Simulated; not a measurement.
# What other settings do to the phonons of MgO (Periclase, Fm-3m), part 2 of 2

Aim: a phonon run on MgO (Periclase, Fm-3m) at the usual settings, then tests of other inputs against it.

DFT LDA, scalar-relativistic, plane waves, PAW.

So far, highest frequency on the path or at a solved wavevector (cm⁻¹): step 3 (response at finite wavevector) 715.

The database entry behind the starting cell differs from later determinations by our own check (about 0.1 % long), so it need not match the best structure at ambient conditions.

## Step 5: Test: response accuracy high

The change under test: response accuracy high. The key sets when the response loops end. Against the base run the input also has a 2×2×2 q mesh and its own field response in place of the typed tensors.

input.yaml

```yaml
crystal:
  lattice:
    - [0.0, 2.079589901, 2.079589901]
    - [2.079589901, 0.0, 2.079589901]
    - [2.079589901, 2.079589901, 0.0]
  atoms:
    - { symbol: Mg, position: [0.0, 0.0, 0.0] }
    - { symbol: O, position: [0.5, 0.5, 0.5] }
kpoints:
  mp_grid: { grid: [8, 8, 8] }
hamiltonian:
  xc: lda
scf:
  occupations: { method: fixed }
output:
  eigenvalues: true
phonons:
  method: dfpt
  dielectric: true
  rigid_motions: translations
  qmesh: [2, 2, 2]
  temperatures: { t_max: 1000, t_step: 50 }
  qpath:
    path:
      - [[0.0, 0.0, 0.0], [0.5, 0.0, 0.5], [0.625, 0.25, 0.625]]
      - [[0.375, 0.375, 0.75], [0.0, 0.0, 0.0], [0.5, 0.5, 0.5], [0.5, 0.25, 0.75], [0.5, 0.0, 0.5]]
    npoints: 10
  response_accuracy: high
```

Command:

```console
$ dft run input.yaml --threads 4 --pin off --max-ram 7168MiB --backend cpu --events-out ev --progress --plain --runs-dir out
```

Numbers of over 12 decimals in the logs are rounded to 6 here.

Log:

```text
[...]
Crystal: 2 atoms, lattice volume = 17.987 Å³
Basis set: ecut = 420 eV, 339 PW (Γ), exchange–correlation on 40×40×40 points (8 copies of the dense FFT grid, shifted against one another)
Bands: 12, of which v1, the nominal top of the filled ones, is band 8 counted from 1 (7 counted from 0)
Symmetry: 48 space group operations
k-points: 59 of 512 (irreducible under 8 space group operations, time reversal used)
[...]
SCF iter   1: F=—  HF=-2460.083333 eV  |F-HF|=—  |Δ(HF+E_count)|=         —  Δρ=1.80e-2  dr2=4.59e-2  ethr=1.77e-3  ⟨swp⟩=4.7  Hψ=3725  notcnv=0  defer=97
[...]
SCF iter   7: F=-2460.065497 eV  HF=-2460.065497 eV  |F-HF|=0.00e0  |Δ(HF+E_count)|=  3.27e-11  Δρ=6.57e-8  dr2=4.78e-13  ethr=1.00e-12  ⟨swp⟩=6.6  Hψ=3405  notcnv=0
SCF 1 converged in 7 iterations: F = -2460.065497 eV  dr2 = 4.78e-13
[...]
Bands: 9, of which v1, the nominal top of the filled ones, is band 8 counted from 1 (7 counted from 0)
k-points: 60 of 512 (irreducible under 12 space group operations)
[...]
Eigensolver: Dense (60 Hₖ)
SCF iter   1: F=—  HF=-2460.070922 eV  |F-HF|=—  |Δ(HF+E_count)|=         —  Δρ=1.19e-3  dr2=3.53e-5  ethr=1.00e-1
[...]
SCF iter   4: F=-2460.070914 eV  HF=-2460.070914 eV  |F-HF|=1.30e-9  |Δ(HF+E_count)|=   4.68e-7  Δρ=1.52e-5  dr2=1.05e-8  ethr=1.40e-8
SCF 1 converged in 4 iterations: F = -2460.070914 eV  dr2 = 1.05e-8
[...]
SCF converged after 7 iterations
Free energy (F): -2460.065497 eV
[...]
Internal energy: -2460.065497 eV  (E = F + TS)
E sigma→0 (E₀):  -2460.065497 eV
Fermi energy:    8.240623 eV
[...]
--- Band table (eV; the first three rows and the last of 59) ---
  k-point 0: bands = [... 4 lower, -8.9620, 8.2406, 8.2406, 8.2406, 13.2752, 23.9944, 23.9944, 23.9944]
  k-point 1: bands = [... 4 lower, -8.7744, 7.2639, 8.1293, 8.1293, 14.1752, 22.3273, 24.3718, 24.3718]
  k-point 2: bands = [... 4 lower, -8.2850, 5.4804, 7.8720, 7.8720, 15.5727, 20.8424, 24.9255, 24.9255]
  k-point 58: bands = [... 4 lower, -7.1551, 5.1349, 5.1349, 6.3662, 19.9523, 19.9523, 20.5818, 24.0026]
[...]
ASR residual: 5.050e-5 → 0.000e0 eV/Å²; symmetrization residual: 5.048e-9 eV/Å²
  ASR residual per site (eV/Å²): 1.20e-5 5.05e-5
  Γ frequencies (cm⁻¹): 0.00 0.00 0.00 408.44 408.44 408.44
  ε∞ (high-frequency dielectric tensor):
        3.183148    -0.000000     0.000000
       -0.000000     3.183148    -0.000000
        0.000000    -0.000000     3.183148
  ε⁰ (static dielectric tensor: ions relaxed, cell fixed):
        9.758140    -0.000000     0.000000
       -0.000000     9.758140     0.000000
        0.000000     0.000000     9.758140
  ε⁰ − ε∞ (ionic part):
        6.574992    -0.000000     0.000000
       -0.000000     6.574992     0.000000
        0.000000     0.000000     6.574992
[...]
Born effective charges Z* (e; rows j = field, columns β = displacement):
    site 0:
         1.96681   -0.00000    0.00000
         0.00000    1.96681    0.00000
         0.00000    0.00000    1.96681
    site 1:
        -1.96681    0.00000   -0.00000
        -0.00000   -1.96681   -0.00000
        -0.00000   -0.00000   -1.96681
  Z* charge neutrality: 4.531e-4 e pre-enforcement
  solved inside a basis spanned on kpoints, on 8×8×8 k-points, its susceptibility summed on 12×12×12: ε∞ is read to err by 6.9e-3, Z* by 1.1e-2 e (field_mesh: kpoints solves on kpoints); Z* is corrected for what the basis lacks
  optical modes at Γ without the LO–TO term, one row a degenerate level:
      ω (cm⁻¹)  modes    IR ((D/Å)²/amu)
        408.44      3            27.7503
  optical modes at Γ + LO–TO along q̂ = [1.0000, 0.0000, 0.0000]:
      ω (cm⁻¹)  modes    IR ((D/Å)²/amu)
        408.44      2            18.5002
        715.12      1             9.2501
  optical modes at Γ + LO–TO along q̂ = [0.0000, 1.0000, 0.0000]:
      ω (cm⁻¹)  modes    IR ((D/Å)²/amu)
        408.44      2            18.5002
        715.12      1             9.2501
  optical modes at Γ + LO–TO along q̂ = [0.0000, 0.0000, 1.0000]:
      ω (cm⁻¹)  modes    IR ((D/Å)²/amu)
        408.44      2            18.5002
        715.12      1             9.2501
--- Phonons (arbitrary-q DFPT): 3 irreducible q on the 2×2×2 mesh ---
[...]
interpolated dispersion: 63 rows × 6 modes
[...]
```

Wall time 22 s (4 threads of Arm Neoverse N1, shared host); peak memory 0.44 GiB.

Numbers from this step:

| Property | Result |
| --- | --- |
| sum-rule residual before enforcement | 5.05e-5 eV/Å² |
| miss of the charge sum rule | 4.53e-4 e |
| estimated error of the dielectric tensor | 0.006900 |
| estimated error of the Born charges | 0.01111 e |
| mean frequency | 401.7 cm⁻¹ |
| lowest mode on the q mesh (acoustic modes at Γ apart) | 284.2 cm⁻¹ |

Frequencies (cm⁻¹) solved at each irreducible wavevector; negative means imaginary. Frequencies by wavevector, by row:

```
q in reciprocal lattice units  star  mode 1  mode 2  mode 3  mode 4  mode 5  mode 6
                        0 0 0     1       0       0       0   408.4   408.4   408.4
                     0 0 -0.5     4   284.2   284.2   370.3   370.3   551.5     575
                  0 -0.5 -0.5     3   292.2   292.2     432   457.3   457.3   553.3
```

Without the LO-TO term. Patterns of degenerate modes are one choice out of their space. Modes at Γ, with each element's share of the kinetic energy:

```
mode  frequency (cm⁻¹)  symmetry  Mg %  O %
   1               0.0  acoustic    60   40
   2               0.0  acoustic    60   40
   3               0.0  acoustic    60   40
   4             408.4       T1u    40   60
   5             408.4       T1u    40   60
   6             408.4       T1u    40   60
```

With response accuracy high the modes at Γ move by less than 0.1 cm⁻¹.

## Step 6: Test: a typed displacement of 0.002 Å

The change under test: a typed displacement of 0.002 Å. A short step drowns in force noise and a long one picks up anharmonic terms. Against the base run the input also has finite displacements, to which this key belongs, in place of linear response, in a 2×2×2 supercell and no typed dielectric and Born tensors.

Changes to input.yaml since step 5:

```diff
@@ -17,6 +17,4 @@
 phonons:
-  method: dfpt
-  dielectric: true
-  rigid_motions: translations
-  qmesh: [2, 2, 2]
+  method: fd
+  supercell: [2, 2, 2]
   temperatures: { t_max: 1000, t_step: 50 }
@@ -27,2 +25,2 @@
     npoints: 10
-  response_accuracy: high
+  amplitude: 0.002
```

Log:

```text
[...]
Crystal: 16 atoms, lattice volume = 143.897 Å³
Basis set: ecut = 420 eV, 2741 PW (Γ)
Bands: 80, of which v1, the nominal top of the filled ones, is band 64 counted from 1 (63 counted from 0)
Symmetry: 384 space group operations
k-points: 8 of 64
[...]
SCF iter   1: F=—  HF=-19680.523964 eV  |F-HF|=—  |Δ(HF+E_count)|=         —  Δρ=7.92e-8  dr2=2.31e-12  ethr=1.00e-12  ⟨swp⟩=3.0  Hψ=1578  notcnv=0
[...]
SCF iter   2: F=-19680.523964 eV  HF=-19680.523964 eV  |F-HF|=0.00e0  |Δ(HF+E_count)|=  7.28e-12  Δρ=2.82e-8  dr2=2.24e-13  ethr=1.00e-12  ⟨swp⟩=3.0  Hψ=1667  notcnv=0
SCF 1 converged in 2 iterations: F = -19680.523964 eV  dr2 = 2.24e-13
[...]
Crystal: 2 atoms, lattice volume = 17.987 Å³
Basis set: ecut = 420 eV, 339 PW (Γ), exchange–correlation on 40×40×40 points (8 copies of the dense FFT grid, shifted against one another)
Bands: 12, of which v1, the nominal top of the filled ones, is band 8 counted from 1 (7 counted from 0)
Symmetry: 48 space group operations
k-points: 59 of 512 (irreducible under 8 space group operations, time reversal used)
[...]
iter 1 solved again at ethr=2.87e-8 eV; its pass at ethr=3.10e-3 eV (dr2=4.59e-6 eV) is discarded
SCF iter   1: F=—  HF=-2460.065497 eV  |F-HF|=—  |Δ(HF+E_count)|=         —  Δρ=9.94e-8  dr2=1.14e-12  ethr=2.87e-8  ⟨swp⟩=3.6  Hψ=5739  notcnv=0  defer=112
eigensolver tolerance schedule: the retry pair's looser diagonalisation over-reported the residual by 4041987.75 of it (diagonalisation noise at an unbounded share of the residual, at the tolerance the schedule requests for it); recorded, not acted on — ethr = c·dr2/N_el stays at c = 1.0e-1
[...]
SCF iter   2: F=—  HF=-2460.065497 eV  |F-HF|=—  |Δ(HF+E_count)|=   1.65e-7  Δρ=1.27e-7  dr2=2.26e-12  ethr=1.00e-12  ⟨swp⟩=5.6  Hψ=2945  notcnv=0
SCF iter   3: F=-2460.065497 eV  HF=-2460.065497 eV  |F-HF|=0.00e0  |Δ(HF+E_count)|=  4.55e-13  Δρ=4.11e-8  dr2=2.27e-13  ethr=1.00e-12  ⟨swp⟩=1.0  Hψ=1652  notcnv=0
SCF 2 converged in 3 iterations: F = -2460.065497 eV  dr2 = 2.27e-13
[...]
Symmetry: 8 space group operations
k-points: 13 of 64 (time reversal used)
[...]
SCF iter   7: F=-19680.523940 eV  HF=-19680.523940 eV  |F-HF|=0.00e0  |Δ(HF+E_count)|=  3.64e-12  Δρ=2.06e-8  dr2=4.89e-13  ethr=1.00e-12  ⟨swp⟩=5.0  Hψ=3759  notcnv=0
SCF 3 converged in 7 iterations: F = -19680.523940 eV  dr2 = 4.89e-13
[...]
SCF iter   7: F=-19680.523941 eV  HF=-19680.523941 eV  |F-HF|=3.64e-12  |Δ(HF+E_count)|=    0.00e0  Δρ=1.26e-8  dr2=1.44e-13  ethr=1.00e-12  ⟨swp⟩=4.0  Hψ=3659  notcnv=0
SCF 4 converged in 7 iterations: F = -19680.523941 eV  dr2 = 1.44e-13
[...]
SCF converged after 2 iterations
Free energy (F): -19680.523964 eV
[...]
Internal energy: -19680.523964 eV  (E = F + TS)
E sigma→0 (E₀):  -19680.523964 eV
Fermi energy:    8.240622 eV
[...]
--- Band table (eV; the first three rows and the last of 8) ---
  k-point 0: bands = [... 60 lower, 7.5357, 8.2406, 8.2406, 8.2406, 13.2752, 16.2276, 16.2276, 16.2276, ... 12 higher]
  k-point 1: bands = [... 60 lower, 7.6310, 7.6310, 8.1293, 8.1293, 14.1752, 16.1784, 16.9241, 16.9241, ... 12 higher]
  k-point 2: bands = [... 60 lower, 7.8720, 7.8720, 7.8720, 7.8720, 15.5727, 15.5727, 18.0110, 18.0110, ... 12 higher]
  k-point 7: bands = [... 60 lower, 7.5829, 7.5829, 7.5829, 7.5829, 16.9939, 16.9939, 16.9939, 16.9939, ... 12 higher]
--- Phonons: 2 displaced members + reference (amplitude 0.002 Å, Σ member SCF iterations 14) ---
  symmetry images taken by strict's conditions (phonons.symmetry_images: auto; settled by no image being taken that strict refuses); asymmetry of the core-correction force 4.5e-16 eV/Å at the most on a site, 3.7e-15 eV/Å summed over every site of the supercell
  ASR residual: 3.435e-5 → 0.000e0 eV/Å²; symmetrization residual: 1.511e-5 eV/Å²
  largest component of a force at the reference: 5.7e-29 eV/Å
  ASR residual per site (eV/Å²): 1.62e-5 3.43e-5
  Γ frequencies (cm⁻¹): 0.00 0.00 0.00 408.44 408.44 408.44
  Unit cell's response to a homogeneous field, on a k mesh of 8×8×8: 1 representative field direction (Σ response iterations 6)
  ε∞ (high-frequency dielectric tensor):
        3.181097     0.000000     0.000000
        0.000000     3.181097    -0.000000
        0.000000     0.000000     3.181097
  ε⁰ (static dielectric tensor): not given — the deck does not say what the cell's rigid motions are, and on a molecule in a box or a wire the rigid rotations would enter the sum over the modes at Γ. For a crystal or a slab, whose only rigid motions are the translations, set phonons.rigid_motions: translations.
  Born effective charges Z* (e; rows j = field, columns β = displacement):
    site 0:
         1.96694    0.00000   -0.00000
         0.00000    1.96694    0.00000
         0.00000   -0.00000    1.96694
    site 1:
        -1.96694   -0.00000    0.00000
         0.00000   -1.96694   -0.00000
         0.00000    0.00000   -1.96694
  Z* charge neutrality: 9.990e-6 e pre-enforcement
  k-mesh period / interband length: 23.5 Å / 1.31 Å = 17.92 at k = (0.0000, 0.0000, 0.0000), direct gap 5.035 eV — 14 or more, which is no proof of convergence
  optical modes at Γ without the LO–TO term, one row a degenerate level:
      ω (cm⁻¹)  modes    IR ((D/Å)²/amu)
        408.44      3            27.7539
  optical modes at Γ + LO–TO along q̂ = [1.0000, 0.0000, 0.0000]:
      ω (cm⁻¹)  modes    IR ((D/Å)²/amu)
        408.44      2            18.5026
        715.31      1             9.2513
  optical modes at Γ + LO–TO along q̂ = [0.0000, 1.0000, 0.0000]:
      ω (cm⁻¹)  modes    IR ((D/Å)²/amu)
        408.44      2            18.5026
        715.31      1             9.2513
  optical modes at Γ + LO–TO along q̂ = [0.0000, 0.0000, 1.0000]:
      ω (cm⁻¹)  modes    IR ((D/Å)²/amu)
        408.44      2            18.5026
        715.31      1             9.2513
[...]
```

It took 18 s on 4 threads; peak memory 0.56 GiB.

This step gave:

* atoms in the supercell: 16
* sum-rule residual before enforcement: 3.43e-5 eV/Å²
* miss of the charge sum rule: 9.99e-6 e
* highest frequency on the path or at a solved wavevector: 715.3 cm⁻¹
* mean high-frequency dielectric constant: 3.181
* top of the zone-centre spectrum with the field: 715.3 cm⁻¹

Without the LO-TO term. Patterns of degenerate modes are one choice out of their space. The modes at Γ (shares of kinetic energy by element, %):

| mode | frequency (cm⁻¹) | symmetry | Mg % | O % |
| --- | --- | --- | --- | --- |
| 1 | 0.0 | acoustic | 60 | 40 |
| 2 | 0.0 | acoustic | 60 | 40 |
| 3 | 0.0 | acoustic | 60 | 40 |
| 4 | 408.4 | T1u | 40 | 60 |
| 5 | 408.4 | T1u | 40 | 60 |
| 6 | 408.4 | T1u | 40 | 60 |

With finite displacements and a typed displacement of 0.002 Å in place of linear response, the modes at Γ move by less than 0.1 cm⁻¹.

## Step 7: Test: a typed displacement of 0.01 Å

The change under test: a typed displacement of 0.01 Å. A short step drowns in force noise and a long one picks up anharmonic terms. Against the base run the input also has finite displacements, to which this key belongs, in place of linear response, in a 2×2×2 supercell and no typed dielectric and Born tensors.

Changes to input.yaml since step 6:

```diff
@@ -25,2 +25,2 @@
     npoints: 10
-  amplitude: 0.002
+  amplitude: 0.01
```

Log:

```text
[...]
Crystal: 16 atoms, lattice volume = 143.897 Å³
Basis set: ecut = 420 eV, 2741 PW (Γ)
Bands: 80, of which v1, the nominal top of the filled ones, is band 64 counted from 1 (63 counted from 0)
Symmetry: 384 space group operations
k-points: 8 of 64
[...]
SCF iter   1: F=—  HF=-19680.523964 eV  |F-HF|=—  |Δ(HF+E_count)|=         —  Δρ=7.88e-8  dr2=2.27e-12  ethr=7.81e-12  ⟨swp⟩=3.0  Hψ=1578  notcnv=0
[...]
SCF iter   2: F=-19680.523964 eV  HF=-19680.523964 eV  |F-HF|=7.28e-12  |Δ(HF+E_count)|=  3.64e-12  Δρ=2.84e-8  dr2=2.27e-13  ethr=1.00e-12  ⟨swp⟩=2.0  Hψ=1184  notcnv=0
SCF 1 converged in 2 iterations: F = -19680.523964 eV  dr2 = 2.27e-13
[...]
Crystal: 2 atoms, lattice volume = 17.987 Å³
Basis set: ecut = 420 eV, 339 PW (Γ), exchange–correlation on 40×40×40 points (8 copies of the dense FFT grid, shifted against one another)
Bands: 12, of which v1, the nominal top of the filled ones, is band 8 counted from 1 (7 counted from 0)
Symmetry: 48 space group operations
k-points: 59 of 512 (irreducible under 8 space group operations, time reversal used)
[...]
SCF iter   3: F=-2460.065497 eV  HF=-2460.065497 eV  |F-HF|=4.55e-13  |Δ(HF+E_count)|=  9.09e-13  Δρ=3.61e-8  dr2=1.65e-13  ethr=1.00e-12  ⟨swp⟩=1.0  Hψ=1652  notcnv=0
SCF 2 converged in 3 iterations: F = -2460.065497 eV  dr2 = 1.65e-13
[...]
Symmetry: 8 space group operations
k-points: 13 of 64 (time reversal used)
[...]
SCF iter   7: F=-19680.523355 eV  HF=-19680.523355 eV  |F-HF|=3.27e-11  |Δ(HF+E_count)|=  3.27e-11  Δρ=2.03e-7  dr2=4.97e-11  ethr=1.00e-12  ⟨swp⟩=4.0  Hψ=3587  notcnv=0
SCF 3 converged in 7 iterations: F = -19680.523355 eV  dr2 = 4.97e-11
[...]
SCF iter   7: F=-19680.523381 eV  HF=-19680.523381 eV  |F-HF|=3.64e-12  |Δ(HF+E_count)|=  4.37e-11  Δρ=9.66e-8  dr2=9.21e-12  ethr=1.00e-12  ⟨swp⟩=3.5  Hψ=2775  notcnv=0
SCF 4 converged in 7 iterations: F = -19680.523381 eV  dr2 = 9.21e-12
[...]
SCF converged after 2 iterations
Free energy (F): -19680.523964 eV
[...]
Internal energy: -19680.523964 eV  (E = F + TS)
E sigma→0 (E₀):  -19680.523964 eV
Fermi energy:    8.240622 eV
[...]
--- Band table (eV; the first three rows and the last of 8) ---
  k-point 0: bands = [... 60 lower, 7.5357, 8.2406, 8.2406, 8.2406, 13.2752, 16.2276, 16.2276, 16.2276, ... 12 higher]
  k-point 1: bands = [... 60 lower, 7.6310, 7.6310, 8.1293, 8.1293, 14.1752, 16.1784, 16.9241, 16.9241, ... 12 higher]
  k-point 2: bands = [... 60 lower, 7.8720, 7.8720, 7.8720, 7.8720, 15.5727, 15.5727, 18.0110, 18.0110, ... 12 higher]
  k-point 7: bands = [... 60 lower, 7.5829, 7.5829, 7.5829, 7.5829, 16.9939, 16.9939, 16.9939, 16.9939, ... 12 higher]
[...]
ASR residual: 2.307e-4 → 0.000e0 eV/Å²; symmetrization residual: 4.334e-5 eV/Å²
  largest component of a force at the reference: 7.6e-29 eV/Å
  ASR residual per site (eV/Å²): 2.31e-4 1.08e-4
  Γ frequencies (cm⁻¹): 0.00 0.00 0.00 408.58 408.58 408.58
[...]
ε∞ (high-frequency dielectric tensor):
        3.181097    -0.000000     0.000000
        0.000000     3.181097    -0.000000
        0.000000     0.000000     3.181097
[...]
Born effective charges Z* (e; rows j = field, columns β = displacement):
    site 0:
         1.96694    0.00000   -0.00000
         0.00000    1.96694   -0.00000
         0.00000   -0.00000    1.96694
    site 1:
        -1.96694   -0.00000    0.00000
        -0.00000   -1.96694    0.00000
         0.00000    0.00000   -1.96694
  Z* charge neutrality: 1.000e-5 e pre-enforcement
[...]
optical modes at Γ without the LO–TO term, one row a degenerate level:
      ω (cm⁻¹)  modes    IR ((D/Å)²/amu)
        408.58      3            27.7539
  optical modes at Γ + LO–TO along q̂ = [1.0000, 0.0000, 0.0000]:
      ω (cm⁻¹)  modes    IR ((D/Å)²/amu)
        408.58      2            18.5026
        715.39      1             9.2513
  optical modes at Γ + LO–TO along q̂ = [0.0000, 1.0000, 0.0000]:
      ω (cm⁻¹)  modes    IR ((D/Å)²/amu)
        408.58      2            18.5026
        715.39      1             9.2513
  optical modes at Γ + LO–TO along q̂ = [0.0000, 0.0000, 1.0000]:
      ω (cm⁻¹)  modes    IR ((D/Å)²/amu)
        408.58      2            18.5026
        715.39      1             9.2513
[...]
```

The job ended after 17 s (4 threads; peak memory 0.55 GiB).

This step gave:

```yaml
sum_rule_residual_before_enforcement: 2.31e-4 eV/Å²
miss_of_the_charge_sum_rule: 1.00e-5 e
highest_frequency_on_the_path_or_at_a_solved_wavevector: 715.4 cm⁻¹
mean_frequency: 401.8 cm⁻¹
highest_optical_mode_at_the_zone_centre_no_lo_to_term: 408.6 cm⁻¹
lowest_optical_zone_centre_mode: 408.6 cm⁻¹
top_of_the_zone_centre_spectrum_with_the_field: 715.4 cm⁻¹
```

Without the LO-TO term. Patterns of degenerate modes are one choice out of their space. Modes at Γ, with each element's share of the kinetic energy:

```
mode  frequency (cm⁻¹)  symmetry  Mg %  O %
   1               0.0  acoustic    60   40
   2               0.0  acoustic    60   40
   3               0.0  acoustic    60   40
   4             408.6       T1u    40   60
   5             408.6       T1u    40   60
   6             408.6       T1u    40   60
```

With finite displacements and a typed displacement of 0.01 Å in place of linear response, the modes at Γ move by up to 0.1 cm⁻¹.

## Step 8: Summary of results

* highest optical mode at the zone centre (no LO-TO term), base: 408 cm⁻¹
* lowest optical zone-centre mode, base: 408 cm⁻¹
* highest optical mode at the zone centre (no LO-TO term), response accuracy high: 408 cm⁻¹
* lowest optical zone-centre mode, response accuracy high: 408 cm⁻¹
* highest optical mode at the zone centre (no LO-TO term), a typed displacement of 0.002 Å: 408 cm⁻¹
* lowest optical zone-centre mode, a typed displacement of 0.002 Å: 408 cm⁻¹
* highest optical mode at the zone centre (no LO-TO term), a typed displacement of 0.01 Å: 409 cm⁻¹
* lowest optical zone-centre mode, a typed displacement of 0.01 Å: 409 cm⁻¹

With a supercell key the run was refused at the start: a supercell asked of linear response. With response accuracy high the modes at Γ move by less than 0.1 cm⁻¹. With finite displacements and a typed displacement of 0.002 Å in place of linear response, the modes at Γ move by less than 0.1 cm⁻¹. With finite displacements and a typed displacement of 0.01 Å in place of linear response, the modes at Γ move by up to 0.1 cm⁻¹. These are harmonic frequencies at zero temperature: anharmonic shifts, linewidths and thermal expansion are left out.

[Logs are printed without paths, hosts, clocks, repeated set-up lines and the standing remarks that a program may print on its own settings, such as how far it seeks lower states.]

[Hosts, paths, dates, database ids (printed as entryN), source tags and the programs' standing remarks are cut or masked in the printed files.]
